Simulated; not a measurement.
# F_O (+1) in a 54-atom cell of SrO (Fm-3m), part 2 of 2

How does the lattice of SrO (Fm-3m) respond to F_O at charge +1, and which states lie at the filling edge? The model is a cell of 54 host atoms with 1 O taken out and 1 F put in.

Plane-wave PAW DFT, r2SCAN; relaxation and single points of a defect supercell at fixed charge in a uniform background.

So far: Set-up; Relaxation, r2SCAN.

## 3. Single point on the relaxed structure

Level of this step: plane-wave PAW DFT, r2SCAN; single point of a charged defect supercell on the structure relaxed with r2SCAN; PAW set soft_1.

Defect states can disperse in a cell of this size, so the energy is taken again at a 2×2×2 shifted mesh, on the relaxed structure. This run also reports how far each state near the gap is spread.

The sampling is now a 2×2×2 shifted mesh.

Input file qp1.point/input.yaml:

```yaml
crystal:
  checkpoint: "../qp1.relax.run"
  host: checkpoint
total_charge: 1
basis:
  ecutwfc: 500
  xc_grid: 2
hamiltonian:
  xc: r2scan
  pseudopotentials: { kind: paw, paw: { folder: soft_1 } }
kpoints:
  mp_grid: { grid: [2, 2, 2], shift: [0.5, 0.5, 0.5] }
scf:
  occupations: { method: fermi_dirac, width: 0.01 }
  max_iter: 60
output:
  forces: true
  eigenvalues: true
  charged_corrections:
    epsilon: 3.86
    static_epsilon: 21.43
    defect_position: [0.666667, 0.666667, 0.333333]
  eigenstates: { localisation: true }
  populations: true
  band_densities: [{ bands: [v1, v1] }, { bands: [c1, c1] }]
  write_density: true
  write_potential: true
  volumetric_format: npy
checkpoint:
  read: "../qp1.relax.run"
  write: "../qp1.point.run"
  compress: false
  write_wavefunctions: false
  write_every: 100000
```

Started as:

```bash
$ dft run input.yaml --threads 4 --pin off --max-ram 15073MiB --backend cpu --events-out ev --progress --plain --runs-dir out
```

Numbers of over 12 decimals in the logs are rounded to 6 here.

The log of the run:

```text
[...]
crystal.checkpoint: the structure is that of <dir>, a `relax` run, at its step 4: its result, under r2scan at a charge of 1 e; 54 atoms read, 0 with a starting moment; crystal.structure_sha256 for this input is
[...]
Crystal: 54 atoms, lattice volume = 927.516 Å³
Basis set: ecut = 500 eV, 23505 PW (Γ), exchange–correlation on 160×160×160 points (8 copies of the dense FFT grid, shifted against one another)
Bands: 270, of which v1, the nominal top of the filled ones, is band 216 counted from 1 (215 counted from 0)
Symmetry: 1 space group operations
[...]
k-points: 4 of 8 (time reversal used)
[...]
SCF iter   1: F=—  HF=-111682.697607 eV  |F-HF|=—  |Δ(HF+E_count)|=         —  Δρ=5.34e-4  dr2=2.80e-3  dr2_τ=1.48e-4  ethr=2.65e-7  ⟨swp⟩=13.2  Hψ=10939  notcnv=0  defer=8
eigensolver tolerance schedule calibrated: the retry pair's looser diagonalisation under-reported the residual by θ = 0.59 (0.15/decade); [...]
[...]
SCF iter   2: F=—  HF=-111682.697042 eV  |F-HF|=—  |Δ(HF+E_count)|=   5.65e-4  Δρ=2.63e-4  dr2=2.94e-4  dr2_τ=1.14e-4  ethr=2.65e-7  ⟨swp⟩=2.8  Hψ=2012  notcnv=0  defer=14
[...]
SCF iter   6: F=-111682.698724 eV  HF=-111682.698724 eV  |F-HF|=1.26e-8  |Δ(HF+E_count)|=   3.59e-8  Δρ=2.03e-6  dr2=2.57e-8  dr2_τ=4.73e-9  ethr=1.10e-11  ⟨swp⟩=18.5  Hψ=9862  notcnv=0
SCF 1 converged in 6 iterations: F = -111682.698724 eV  dr2 = 2.57e-8
[...]
SCF converged after 6 iterations
Free energy (F): -111682.698724 eV
[...]
Internal energy: -111682.698724 eV  (E = F + TS)
E sigma→0 (E₀):  -111682.698724 eV
Fermi energy:    9.525538 eV
[...]
--- Forces (eV/Å), atoms counted from 1 ---
  atom   1  Sr     0.00463403     0.00533664    -0.00691866
  atom   2  O      0.00472719    -0.00257998    -0.00010686
  [... 7 atoms left out ...]
  atom  10  O     -0.00353208    -0.00781702     0.00316126
  [... 3 atoms left out ...]
  atom  14  O     -0.00228425    -0.00219119    -0.00045977
  [... 1 atom left out ...]
  atom  16  O     -0.00295256    -0.00445104     0.00316146
  [... 10 atoms left out ...]
  atom  27  Sr    -0.00062616     0.00121432     0.01998409
  [... 3 atoms left out ...]
  atom  31  Sr    -0.00174194     0.01724701    -0.00716872
  [... 1 atom left out ...]
  atom  33  Sr    -0.01432507     0.00718459     0.00072534
  [... 9 atoms left out ...]
  atom  43  Sr     0.01943399     0.00580815    -0.00612190
  [... 1 atom left out ...]
  atom  45  Sr     0.00479821    -0.01580705    -0.00817965
  [... 3 atoms left out ...]
  atom  49  Sr    -0.00130339     0.00329916    -0.02278815
  [... 2 atoms left out ...]
  atom  52  F     -0.00068467    -0.00039306     0.00207733
  [... 2 atoms left out ...]
  max |Σ_I F_I| component: 5.35e-3 eV/Å
--- Charged-cell corrections in eV (Makov–Payne, q = +1.000 e, ε = 3.860 of the electrons, 21.430 with the ions) ---
[...]
E_corr1          = +0.552417  (monopole, q²α_M/2εL)
  F Makov-Payne    = n/a  (the rows are of the electrons' constant alone; dft place-levels tells what screens the charge)
[...]
--- Band table (eV) ---
[...]
[... further k-points left out ...]
--- Löwdin populations: 54 sites ---
  site symbol       q [e]
     0     Sr      8.3311
     1      O      7.3729
  [... 7 atoms left out ...]
     9      O      7.3728
  [... 3 atoms left out ...]
    13      O      7.3727
  [... 1 atom left out ...]
    15      O      7.3728
  [... 10 atoms left out ...]
    26     Sr      8.3160
  [... 3 atoms left out ...]
    30     Sr      8.3161
  [... 1 atom left out ...]
    32     Sr      8.3161
  [... 9 atoms left out ...]
    42     Sr      8.3161
  [... 1 atom left out ...]
    44     Sr      8.3161
  [... 3 atoms left out ...]
    48     Sr      8.3161
  [... 2 atoms left out ...]
    51      F      7.7796
  [... 2 atoms left out ...]
  spilling = 0.017763 (of n_electrons = 432.000000)
--- Band densities, each state counted as filled ---
  window                                       electrons  max residual (eV)  cut levels
  bands: [v1, v1]                               2.000000             1.9e-9           1
  bands: [c1, c1]                               2.000000             1.7e-4           1
```

Wall time 1.9 min (4 threads of Arm Neoverse V2, shared host); peak memory 5.7 GiB.

Under r2SCAN at a 2×2×2 shifted mesh the largest force component on this structure is 0.02 eV/Å.

States next to the filling edge at the first k-point, on the run's own zero (eigenstates.tsv). The participation number counts the atoms that a state is spread over, of 54; bands count from 0.

| spin | band | energy (eV) | occupation | participation | largest share on | share |
| --- | --- | --- | --- | --- | --- | --- |
| both | 210 | 7.388 | 2.00 | 21.3 | O26 | 0.07 |
| both | 211 | 7.403 | 2.00 | 19.2 | O6 | 0.09 |
| both | 212 | 7.403 | 2.00 | 19.2 | O6 | 0.09 |
| both | 213 | 7.409 | 2.00 | 18.7 | O28 | 0.08 |
| both | 214 | 7.484 | 2.00 | 21.0 | O28 | 0.07 |
| both | 215 | 7.485 | 2.00 | 21.1 | O18 | 0.07 |
| both | 216 | 11.813 | 0.00 | 49.2 | Sr37 | 0.03 |
| both | 217 | 11.814 | 0.00 | 49.2 | Sr47 | 0.03 |
| both | 218 | 11.836 | 0.00 | 49.0 | Sr5 | 0.03 |
| both | 219 | 12.296 | 0.00 | 48.9 | Sr21 | 0.03 |
| both | 220 | 12.296 | 0.00 | 48.9 | Sr35 | 0.03 |

Under r2SCAN at the first k-point of a 2×2×2 shifted mesh, the highest filled state is spread over 21 of 54 atoms, and the lowest empty one, 4.33 eV above it, is spread over 49 of 54 atoms.

Löwdin populations of the atoms near the centre, and their excess over far atoms of the same element, which can also hold differences between inequivalent host sites (the log counts sites from 0):

```csv
atom,distance from the centre (Å),electrons,excess
F52,0.00,7.780,-
Sr45,2.67,8.316,-0.015
Sr43,2.67,8.316,-0.015
Sr49,2.67,8.316,-0.015
Sr27,2.67,8.316,-0.015
Sr33,2.67,8.316,-0.015
Sr31,2.67,8.316,-0.015
O10,3.61,7.373,0.000
```

Smooth density of the highest filled band in the ac plane at fractional y = 0.667, through the centre, with atoms of O and F within 0.45 Å of it.

Ten steps, logarithmic in the rise over the least value, from '0' (0.00 Å⁻³) to '9' (0.11 Å⁻³), each cell a mean:
```
7642000024898420000158742000135
3432000001476531000025642100012
1111000000134321000001222100000
0000000000001110000000010000000
0000000010000000011100000012221
2000001122210000124421000013454
5200001245531000135763000013588
9741000147874100014787410001479
9964100025775210001268742000136
5764210002344210000025652100002
2343210000112110000002332100000
0111100000000000000000110000000
0000001111000000000000000001110
1000001344200000000000000012343
3100001367620000000000000002577
7521000248864100000000000001368
8852100013687410000000000000024
4653100000356421000000000000001
1232100000023210000000000000000
0010000000000100000000000000000
0000001221100000012100000000110
1000012455310000124431000001232
5310012478731000125773000001356
8531001369984200013787420001258
```
Columns run along a (10.9 Å), rows up along c (10.9 Å). Atoms in or near the plane, at fractional coordinates: O at (0.00, 0.00), O at (0.00, 0.33), O at (0.00, 0.67), O at (0.33, 0.00), O at (0.34, 0.33), O at (0.34, 0.66), O at (0.67, 0.00), F at (0.67, 0.33), O at (0.67, 0.66).

Smooth density of the lowest empty band in the ac plane at fractional y = 0.667, through the centre, with atoms of O and F within 0.45 Å of it.

Ten steps, logarithmic in the rise over the least value, from '_' (0.36 × 1e-3 Å⁻³) to '@' (3.90 × 1e-3 Å⁻³), each cell a mean:
```
##++==++##%%%%##++**##**==++##%%%%%%**++##**--==**%%%%%%##++##
====++**##@@@@%%##++==----++##%%@@@@%%##**++--==**%%@@@@%%##++
******##%%@@@@@@@@%%##******##%%@@@@@@@@%%##****##%%@@@@@@@@%%
%%%%%%%%@@@@@@@@@@%%%%%%%%%%%%%%%%@@@@@@@@@@%%%%%%%%%%@@@@@@%%
%%%%@@@@@@@@%%%%####%%%%@@@@@@@@%%####%%%%@@@@@@@@@@%%%%######
**##%%@@@@@@%%##++++**##%%@@@@@@%%**++++**##%%@@@@@@%%##++==++
++++**%%@@%%##++====++++**%%@@@@%%**--::++****%%@@@@%%**==::==
%%**==**%%%%##**==**%%##++**##%%%%**--++##%%++++##%%%%##++++##
##++--++##%%%%##++**##**--==**%%%%##++++####====**%%%%%%**++**
==----++##@@@@@@%%**++--__==**%%@@@@%%**++--..==**%%@@@@%%##++
********##@@@@@@@@%%****++**##%%@@@@@@%%##**++++##%%@@@@@@%%##
%%%%%%%%%%%%@@@@@@%%%%%%%%%%%%%%%%@@@@@@%%%%%%##%%%%%%@@@@@@%%
%%%%@@@@@@%%%%%%######%%@@@@@@%%%%########%%%%%%%%%%%%########
**##@@@@@@%%##**++++++**%%@@@@@@%%**====++**##%%@@%%##**++++++
++**##@@@@@@##++----++==**%%@@@@%%**::__--::==**%%%%##**::..++
%%****##@@@@%%**++**%%##==**%%%%%%**--==####::==##%%%%##====##
##++==**%%@@@@%%****##**--==**%%%%##++::****::--**%%%%%%**++**
==----++##@@@@@@%%**++==--==**%%%%%%##++--::..--**%%@@@@%%##++
******####%%@@@@@@%%##******##%%%%@@%%%%##******##%%@@@@@@%%##
%%%%%%%%%%%%@@@@@@%%%%%%%%%%%%%%%%%%%%%%%%%%%%%%%%%%%%@@@@%%%%
%%%%@@@@@@%%%%######%%%%@@@@@@@@%%########%%@@@@@@@@%%########
**##@@@@@@@@##**++++++##%%@@@@@@%%**==--++**%%@@@@@@%%**++====
**++##%%@@%%##++::==++++**%%@@@@%%**--::++++++##%%%%%%**--__++
%%**++##%%%%##++--**%%##==**##%%%%**==**##%%++++##%%%%**==++##
```
Columns run along a (10.9 Å), rows up along c (10.9 Å). Atoms in or near the plane, at fractional coordinates: O at (0.00, 0.00), O at (0.00, 0.33), O at (0.00, 0.67), O at (0.33, 0.00), O at (0.34, 0.33), O at (0.34, 0.66), O at (0.67, 0.00), F at (0.67, 0.33), O at (0.67, 0.66).

Electrostatic potential energy in the ac plane at fractional y = 0.667, through the centre, with atoms of O and F within 0.45 Å of it. With pseudopotentials it is smooth inside the atoms' cores, unlike the true potential.

Values in eV, 13 rows by 16 columns, each cell a mean:
```
-13   8  11  10   9 -12  -2  12  10  11  -4 -10  12  10  11   3
 12  12  10   9  10  11  12  11   9   9  11  12  11  10   9  10
 11   9   9  11  11  11  10   9  11  11  11  10   9  10  11  12
  0  11  10  12   0  -6  10  10  11   6  -9   7  10  10  11  -9
-23   6  11  11   3 -24  -6  12  11   9 -18 -17  12  10  11  -7
  9  12  11   9  11  10  10  12   9  10  11   8  12  10   9  11
 10  10  10  10  11  11  10  10  10  10  10  10  10  10  10  11
  9  10   9  12   6   5  11   9  10   8   0   9   9  10  12   2
-21   9  10  11  -3 -27  -2  11  10   5 -26 -14  10  10  11 -18
 -1  10  11   9  11   2   4  12  10  10   4  -2  10   9  10   9
 11  11  10  10  10  11  11  11  10  10  10  10  10  10  10  10
 11   9   9  12  11  11  10   9  11  12  10  11   9  10  12  10
-13  11  10  12  -7 -20   6  11  11   4 -23  -4  11  11  10 -19
```
Columns run along a (10.9 Å; values clipped at the 3rd and 97th percentile), rows up along c (10.9 Å). Atoms in or near the plane, at fractional coordinates: O at (0.00, 0.00), O at (0.00, 0.33), O at (0.00, 0.67), O at (0.33, 0.00), O at (0.34, 0.33), O at (0.34, 0.66), O at (0.67, 0.00), F at (0.67, 0.33), O at (0.67, 0.66).

From the caveats of place-levels on the r2SCAN run of this state at a 2×2×2 shifted mesh, each cut to its opening words:

- charge +1: how wide its charge is, is not read beside other atoms or cores, and a band state would take no correction
- charge +1: its alignment with the host at atomic sites is doubtful: the cell is too small to show whether the defect's potential has decayed: take a larger one

## 4. Outcome

- charge: +1
- total moment: none, the run has no spin polarisation
- energy gained in the first finished relaxation of this state as set up: 0.86 eV, from the randomly displaced start
- largest displacement from the ideal sites: 0.09 Å
- neighbours of F52: Sr 2.67, Sr 2.67, Sr 2.67, Sr 2.67, Sr 2.67, Sr 2.67 Å
- move of F52 off its site: 0.00 Å
- highest filled state at the first k-point: spread over 21 of 54 atoms
- lowest empty state at the first k-point: 4.33 eV above it, spread over 49 of 54 atoms

What this shows: At charge +1 the cell relaxes by 0.86 eV from its start (a figure that depends in part on that start) in its first finished relaxation; after the last one (r2SCAN) atoms stand up to 0.09 Å from the ideal sites; at the first k-point the highest filled state is spread over 21 of 54 atoms and the lowest empty one lies 4.33 eV above it. place-levels (r2SCAN) holds charge +1 at 0 μB, and puts (+1/0) at 3.83 eV (with band filling) above the valence top, with a gap of 3.80 eV. The energy fell by 0.865 eV from the randomly displaced start; against the sites as typed, Sr49 ends farthest off, by 0.09 Å, once the mean shift is taken out. Against a neutral run at the same places, place-levels reads the difference in charge as wide (4.31 Å where it is widest against the cell, wide from 1.55 Å); the carrier so read can be that of either run. What this leaves open: r2SCAN makes the gap too small and tends to spread out bound carriers.

[Logs are printed without paths, hosts, clocks, repeated set-up lines and the standing remarks that a program may print on its own settings, such as how far it seeks lower states.]

[Hosts, paths, dates, database ids (printed as entryN), source tags and the programs' standing remarks are cut or masked in the printed files.]

[A defect's name tells the site on which it was built; relaxed atoms can leave that site.]

[For some hosts the program warned that the k-mesh of the response run may be too coarse for force constants and the static dielectric constant; such warnings are not shown here.]
